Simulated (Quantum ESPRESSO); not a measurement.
# Tuning a hybrid functional on AlAs

How does the gap of AlAs depend on the share of exact exchange in a hybrid functional?

Main program and level: Quantum ESPRESSO 7.5; DFT PBE, scalar-relativistic, plane waves, PseudoDojo norm-conserving pseudopotentials, table sr-pbe-0.4.1-standard, in the first sound run; inputs show where later runs differ.

This is a report of a sequence of runs, with most program output left out.

## 1. The structure

Symmetry: F-43m, No. 216, cubic system. The conventional cell has a = 5.661 Å, b = 5.661 Å, c = 5.661 Å, α = 90.00°, β = 90.00°, γ = 90.00°. Nearest to Al lie 4 As at 2.45 Å. Nearest to As lie 4 Al at 2.45 Å. Farther neighbours are not listed.

## 2. Ground state

The semilocal ground state, on a finer mesh, as the point of departure.

scf.in reads:

```
&CONTROL
  calculation = 'scf'
  prefix      = 'x'
  outdir      = './tmp'
  pseudo_dir  = './pseudo'
  tprnfor     = .true.
  tstress     = .true.
/
&SYSTEM
  ibrav       = 0
  nat         = 2
  ntyp        = 2
  ecutwfc     = 84.0
  occupations = 'fixed'
  nbnd        = 11
/
&ELECTRONS
  conv_thr         = 1.0d-12
  mixing_beta      = 0.7
  electron_maxstep = 100
/
ATOMIC_SPECIES
 Al     26.9815  Al.upf
 As     74.9216  As.upf
CELL_PARAMETERS angstrom
     0.000000000    2.830400000    2.830400000
     2.830400000    0.000000000    2.830400000
     2.830400000    2.830400000    0.000000000
ATOMIC_POSITIONS crystal
 Al     0.000000000   0.000000000   0.000000000
 As     0.750000000   0.750000000   0.750000000
K_POINTS automatic
 8 8 8 0 0 0
```

Started as:

```bash
$ OMP_NUM_THREADS=1 mpirun -n 4 pw.x -nk 4 -in scf.in > scf.out
```

Run time: 6.4 s. Hardware: 4 MPI ranks of AMD EPYC 7R43, shared host; peak memory 0.08 GiB; 25 s of CPU time.

Numbers from this step:

```
free energy                  : -2950.2540 eV
energy per atom              : -1475.1270 eV
volume per atom              : 22.67 Å³
pressure                     : 2.565 GPa
gap on the ground-state mesh : 1.439 eV
```

At this level the gap is 1.44 eV on the k-mesh of the self-consistent run, which can miss the band edges.

## 3. Hybrid run, α = 0.01

A share α of the semilocal exchange (in the screened form, of its short-range part) is replaced by exact exchange; cell, mesh and files are the same in all hybrid runs, which are listed by α.

This step: DFT HSE-type hybrid, scalar-relativistic, plane waves, PseudoDojo norm-conserving pseudopotentials, table sr-pbe-0.4.1-standard (Quantum ESPRESSO 7.5).

scf.in, as its differences from that of step 2:

```diff
@@ -5,15 +5,21 @@
   pseudo_dir  = './pseudo'
-  tprnfor     = .true.
-  tstress     = .true.
+  tprnfor     = .false.
+  tstress     = .false.
 /
 &SYSTEM
-  ibrav       = 0
-  nat         = 2
-  ntyp        = 2
-  ecutwfc     = 84.0
-  occupations = 'fixed'
-  nbnd        = 11
+  ibrav        = 0
+  nat          = 2
+  ntyp         = 2
+  ecutwfc      = 84.0
+  input_dft    = 'hse'
+  occupations  = 'fixed'
+  nbnd         = 11
+  nqx1         = 3
+  nqx2         = 3
+  nqx3         = 3
+  ecutfock     = 126
+  exx_fraction = 0.01
 /
 &ELECTRONS
-  conv_thr         = 1.0d-12
+  conv_thr         = 1.0d-08
   mixing_beta      = 0.7
@@ -32,2 +38,2 @@
 K_POINTS automatic
- 8 8 8 0 0 0
+ 6 6 6 0 0 0
```

Elapsed: 24 s, on 4 MPI ranks; peak memory 0.69 GiB.

This step gave:

```yaml
free_energy: -2946.4863 eV
energy_per_atom: -1473.2432 eV
gap_on_the_mesh_of_this_run: 1.467 eV
```

At α = 0.01 the gap is 1.467 eV.

## 4. Hybrid run, α = 0.05

Against step 3, at the same geometry, the exact exchange changes.

scf.in, as its differences from that of step 3:

```diff
@@ -20,3 +20,3 @@
   ecutfock     = 126
-  exx_fraction = 0.01
+  exx_fraction = 0.05
 /
```

Elapsed: 31 s, on 4 MPI ranks; peak memory 0.69 GiB; 2 min of CPU time.

At α = 0.05 the gap is 1.593 eV, +126 meV from α = 0.01.

## 5. Hybrid run, α = 0.1

Against step 4, at the same geometry, the exact exchange changes.

scf.in, as its differences from that of step 4:

```diff
@@ -20,3 +20,3 @@
   ecutfock     = 126
-  exx_fraction = 0.05
+  exx_fraction = 0.1
 /
```

The job ended after 31 s (4 MPI ranks; peak memory 0.69 GiB).

At α = 0.1 the gap is 1.755 eV, +162 meV from α = 0.05.

## 6. Hybrid run, α = 0.15

The geometry of step 5 again, with the exact exchange changed.

scf.in, as its differences from that of step 5:

```diff
@@ -20,3 +20,3 @@
   ecutfock     = 126
-  exx_fraction = 0.1
+  exx_fraction = 0.15
 /
```

The job ended after 39 s (4 MPI ranks; peak memory 0.69 GiB; 2.6 min of CPU time).

At α = 0.15 the gap is 1.922 eV, +166 meV from α = 0.1.

## 7. Hybrid run, α = 0.2

Against step 6, at the same geometry, the exact exchange changes.

scf.in, as its differences from that of step 6:

```diff
@@ -20,3 +20,3 @@
   ecutfock     = 126
-  exx_fraction = 0.15
+  exx_fraction = 0.2
 /
```

Wall time 45 s (4 MPI ranks); peak memory 0.69 GiB.

At α = 0.2 the gap is 2.092 eV, +171 meV from α = 0.15.

## 8. Hybrid run, α = 0.25

Against step 7, at the same geometry, the exact exchange changes.

scf.in, as its differences from that of step 7:

```diff
@@ -20,3 +20,3 @@
   ecutfock     = 126
-  exx_fraction = 0.2
+  exx_fraction = 0.25
 /
```

Wall time 45 s (4 MPI ranks); peak memory 0.69 GiB.

At α = 0.25 the gap is 2.267 eV, +175 meV from α = 0.2.

## 9. Hybrid run, α = 0.3

Against step 8, at the same geometry, the exact exchange changes.

scf.in, as its differences from that of step 8:

```diff
@@ -20,3 +20,3 @@
   ecutfock     = 126
-  exx_fraction = 0.25
+  exx_fraction = 0.3
 /
```

Run time: 54 s. Hardware: 4 MPI ranks; peak memory 0.69 GiB; 3.6 min of CPU time.

At α = 0.3 the gap is 2.446 eV, +179 meV from α = 0.25.

## 10. Hybrid run, α = 0.35

Against step 9, at the same geometry, the exact exchange changes.

scf.in, as its differences from that of step 9:

```diff
@@ -20,3 +20,3 @@
   ecutfock     = 126
-  exx_fraction = 0.3
+  exx_fraction = 0.35
 /
```

It took 52 s on 4 MPI ranks; peak memory 0.69 GiB.

At α = 0.35 the gap is 2.629 eV, +183 meV from α = 0.3.

## 11. Hybrid run, α = 0.4

The geometry of step 10 again, with the exact exchange changed.

scf.in, as its differences from that of step 10:

```diff
@@ -20,3 +20,3 @@
   ecutfock     = 126
-  exx_fraction = 0.35
+  exx_fraction = 0.4
 /
```

Elapsed: 59 s, on 4 MPI ranks; peak memory 0.69 GiB.

At α = 0.4 the gap is 2.816 eV, +187 meV from α = 0.35.

## 12. Hybrid run, α = 0.45

The geometry of step 11 again, with the exact exchange changed.

scf.in, as its differences from that of step 11:

```diff
@@ -20,3 +20,3 @@
   ecutfock     = 126
-  exx_fraction = 0.4
+  exx_fraction = 0.45
 /
```

The job ended after 59 s (4 MPI ranks; peak memory 0.69 GiB).

At α = 0.45 the gap is 3.008 eV, +192 meV from α = 0.4.

## 13. Outcome

| Item | Value |
| --- | --- |
| α = 0.01 | gap 1.467 eV |
| α = 0.05 | gap 1.593 eV |
| α = 0.1 | gap 1.755 eV |
| α = 0.15 | gap 1.922 eV |
| α = 0.2 | gap 2.092 eV |
| α = 0.25 | gap 2.267 eV |
| α = 0.3 | gap 2.446 eV |
| α = 0.35 | gap 2.629 eV |
| α = 0.4 | gap 2.816 eV |
| α = 0.45 | gap 3.008 eV |

In words: The gap grows almost linearly with the share α of exact exchange: E_g = 1.41 eV + 3.50 eV · α, with a largest miss of 25 meV. The exchange is screened beyond 1/ω with ω = 0.106 per bohr, so only its short-range part is mixed in. The gap is read on the 6×6×6 mesh, with exchange summed on 3×3×3 points; an extremum off the mesh would lower it, and a coarse exchange sum shifts gap and slope. Total energies of these runs are not comparable with the semilocal one. The pseudopotentials and their core corrections were made with PBE. Spin–orbit coupling is left out.

[Launcher and loader lines and one remark on files are left out of these logs.]

[Logs are printed without paths, hosts, clocks, repeated set-up lines and the standing remarks that a program may print on its own settings, such as how far it seeks lower states.]

[Hosts, paths, dates, database ids (printed as entryN), source tags and the programs' standing remarks are cut or masked in the printed files.]
